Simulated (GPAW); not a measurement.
# Quasiparticle gap of LiBr (Fm-3m) in GPAW, part 2 of 2

Wanted: ground state, empty states, screening and self-energy for LiBr (Fm-3m).

GPAW 26.7.0; PBE and many-body steps on it, plane waves. Known limits of the many-body steps: not at the basis limit; no spin-orbit coupling.

So far. Step 3 (Bands along the symmetry lines): The gap is 4.930 eV, −0.006 eV from the run before at this level. Step 4 (Empty states on the mesh, 6×6×6 mesh, 628 bands): On this mesh the gap is 4.936 eV.

## (5) Screening and self-energy, 6×6×6 mesh, 101 bands, screening to 105 eV

Now the one-shot GW correction: screening in the RPA, then the self-energy of the levels asked for.

This step: G0W0 on PBE, plane waves, PAW.

run.py

```python
import json
import numpy as np
from gpaw.mpi import world
from gpaw.response.g0w0 import G0W0

gw = G0W0('full.gpw',
    filename='gw',
    kpts=[0],
    bands=(2, 6),
    ecut=105,
    nbands=101,
    integrate_gamma='WS',
    ppa=True)
gw.calculate()
res = {mode: {k: v for k, v in r.items() if k != 'sigma_eskwn'}
       for mode, r in gw.all_results.items()}

if world.rank == 0:
    with open('result.json', 'w') as f:
        json.dump(res, f, default=lambda x: x.tolist())
```

Command:

```bash
$ mpirun -n 8 gpaw python run.py
```

Numbers of over 12 decimals in the logs are rounded to 6 here.

Output:

```text
Using integrator: PointIntegrator
FrequencyGridDescriptor(from 0.000+0.000j to 0.000+27.211j eV, 2 points)
Nonperiodic BCs:  [False False False]
Using integrator: PointIntegrator
FrequencyGridDescriptor(from 0.000+0.000j to 0.000+27.211j eV, 2 points)
Nonperiodic BCs:  [False False False]
  ___  _ _ _
 |   || | | |
 | | || | | |
 |__ ||_____|
 |___|

BZ k-points: Symmetries present (total): 48

  [... matrices ...]
216 k-points: 6 x 6 x 6 Monkhorst-Pack grid + [1/12,1/12,1/12]
16 k-points in the irreducible part of the Brillouin zone
       k-points in crystal coordinates                weights
   0:     0.00000000    0.00000000    0.00000000          1/216
   1:     0.16666667    0.16666667    0.00000000          6/216
   2:     0.16666667    0.16666667    0.16666667          8/216
   3:     0.33333333    0.16666667    0.16666667         12/216
   4:     0.33333333    0.33333333   -0.33333333         12/216
   5:     0.33333333    0.33333333    0.00000000          6/216
   6:     0.33333333    0.33333333    0.16666667         24/216
   7:     0.33333333    0.33333333    0.33333333          8/216
   8:     0.50000000    0.33333333   -0.33333333         24/216
   9:     0.50000000    0.33333333   -0.16666667         12/216
          ...
  15:     0.50000000    0.50000000    0.50000000          4/216

Distributing spins, k-points and bands (1 x 1 x 4) over 8 processes
Number of blocks: 1

Quasi particle states:
k-points (IBZ indices): [0]
Band range: (2, 6)
  [... matrices ...]
Computational parameters:
Plane wave cut-off: 105 eV
Number of bands: 101
Coulomb cutoff: None
Broadening: 0.1 eV

fxc modes: GW
Kernel: RPA
Using Godby-Needs plasmon-pole approximation:
  Fitting energy: i*E0, E0 = 1.000 Hartree
Summing all q:

Calculating screened Coulomb potential
No Coulomb truncation
FrequencyGridDescriptor(from 0.000+0.000j to 0.000+27.211j eV, 2 points)
Removing empty qpoint cache files...

Calculating chi0 body with:
    Ground state adapter containing:
    Number of spins: 1
    Number of kpoints: 216
    Number of irreducible kpoints: 16
    Number of completely occupied states: 4
    Number of partially occupied states: 4
    Occupied states memory: 0.84375 M / cpu

    Linear response parametrization:
    q_c: [1.3877787807814457e-17, 1.3877787807814457e-17, 1.3877787807814457e-17]
    Number of frequency points: 2
    Planewave cutoff: 105.0
    Number of bands: 101
    Number of planewaves: 113
    Broadening (eta): 1e-06
    comm.size: 8
    kncomm.size: 8
    blockcomm.size: 1

    Memory estimate of potentially large arrays:
        chi0_wGG: 0.389679 M / cpu
Integrating chi0 body.

Symmetries of q_c:
    Direct symmetries (Uq -> q): 48
    Indirect symmetries (TUq -> q): 0
In total 48 allowed symmetries.

  [... matrices ...]
16 groups of equivalent kpoints. 92.592593% reduction.

Integral kind: response function
Integrating chi0 head and wings.

Symmetries of q_c:
    Direct symmetries (Uq -> q): 48
    Indirect symmetries (TUq -> q): 0
In total 48 allowed symmetries.

  [... matrices ...]
16 groups of equivalent kpoints. 92.592593% reduction.

Integral kind: response function wings

Calculating chi0 body with:
    Ground state adapter containing:
    Number of spins: 1
    Number of kpoints: 216
    Number of irreducible kpoints: 16
    Number of completely occupied states: 4
    Number of partially occupied states: 4
[... the further q-points ...]

Results:
f:      Occupation numbers
eps:     KS-eigenvalues [eV]
vxc:     KS vxc [eV]
exx:     Exact exchange [eV]
sigma:   Self-energies [eV]
dsigma:  Self-energy derivatives
Z:       Renormalization factors
qp:      QP-energies [eV]

k-point 0 (0): (0.000, 0.000, 0.000)                GW
band       f     eps     vxc     exx   sigma  dsigma       Z      qp
                                                                   GW
   2   1.000   0.844 -16.264 -19.835   1.843  -0.228   0.814  -0.562
   3   1.000   0.844 -16.264 -19.835   1.843  -0.228   0.814  -0.562
   4   0.000   5.781 -10.392  -6.257  -3.292  -0.181   0.846   6.494
   5   0.000  11.387  -9.104  -4.418  -3.671  -0.191   0.840  12.239
```

The job ended after 49 s (8 MPI ranks of AMD EPYC 7B13 (Zen 3), shared host; peak memory 2.2 GiB).

This step gave:

| Property | Result |
| --- | --- |
| G0W0 gap on the points computed | 7.057 eV |
| least direct G0W0 gap on the computed points | 7.057 eV |
| Z at the valence top | 0.8144 |
| Z at the conduction bottom | 0.8464 |
| starting gap on the mesh | 4.936 eV |
| k of the valence top | 0, 0, 0 |
| k of the conduction bottom | 0, 0, 0 |

The gap on the mesh goes from 4.94 eV to 7.06 eV, a correction of +2.12 eV.

Limits: finite bands, cutoff and mesh; no spin-orbit coupling. v1 is the top filled band, c1 the lowest empty one. The levels before and after the correction (eV, zero at the valence-band top of each column):

|  | conduction bottom | valence top |
| --- | --- | --- |
| Kohn-Sham | 4.94 | 0.00 |
| G0W0 | 7.06 | 0.00 |

|  | level | energy (eV) |
| --- | --- | --- |
| Kohn-Sham | Γ v2-v1 | 0.000 |
| Kohn-Sham | Γ c1 | 4.936 |
| Kohn-Sham | Γ c2 | 10.543 |
| G0W0 | Γ v2-v1 | 0.000 |
| G0W0 | Γ c1 | 7.057 |
| G0W0 | Γ c2 | 12.801 |

## (6) Where the time went

Times are wall times on 8 MPI ranks of AMD EPYC 7B13 (Zen 3), shared host, good to a factor of about two.

| step | time | share | memory (GiB) |
| --- | --- | --- | --- |
| ground state | 5.6 s | 8 % | 1.2 |
| bands along the symmetry lines | 5.5 s | 8 % | 1.3 |
| empty states on the mesh | 9.7 s | 14 % | 2.6 |
| screening and self-energy | 49 s | 70 % | 2.2 |

## (7) What came out

```yaml
pbe_gap: 4.93 eV, indirect (only 6 meV under the direct gap)
g0w0_gap_on_the_mesh: 7.06 eV
gw_settings: 6×6×6 mesh, 101 bands, screening to 105 eV, Godby-Needs plasmon pole
known_limits: not at the basis limit; no spin-orbit coupling
```

What this shows: G0W0 moves the gap on the mesh from 4.94 eV to 7.06 eV (+2.12 eV), with Z of 0.81 and 0.85 at the edges. Only 1 of the mesh's irreducible points was corrected, so a valley elsewhere could overtake. The dearest step here is «screening and self-energy». Bands and cutoff are finite, so the gap is not at the basis limit. The miss can reach some tenths of an eV and take either sign; the mesh is an error of its own. These stock PAW sets were not made for GW; the filled d or f shell of Br lies in the frozen core, which bears on start and correction. In the G0W0 run levels were corrected at 1 k point alone, so a gap called «on the mesh» is the least over those, and an edge elsewhere would be missed. The many-body steps are scalar-relativistic: spin-orbit coupling is not in them.

[Paths, hosts, dates, memory and timing lines, banners, echoed tables and standing remarks are left out of the program output.]

[Logs are printed without paths, hosts, clocks, repeated set-up lines and the standing remarks that a program may print on its own settings, such as how far it seeks lower states.]

[Runs of the session that timed out or met a known fault of the program may be left out.]

[Hosts, paths, dates, database ids (printed as entryN), source tags and the programs' standing remarks are cut or masked in the printed files.]
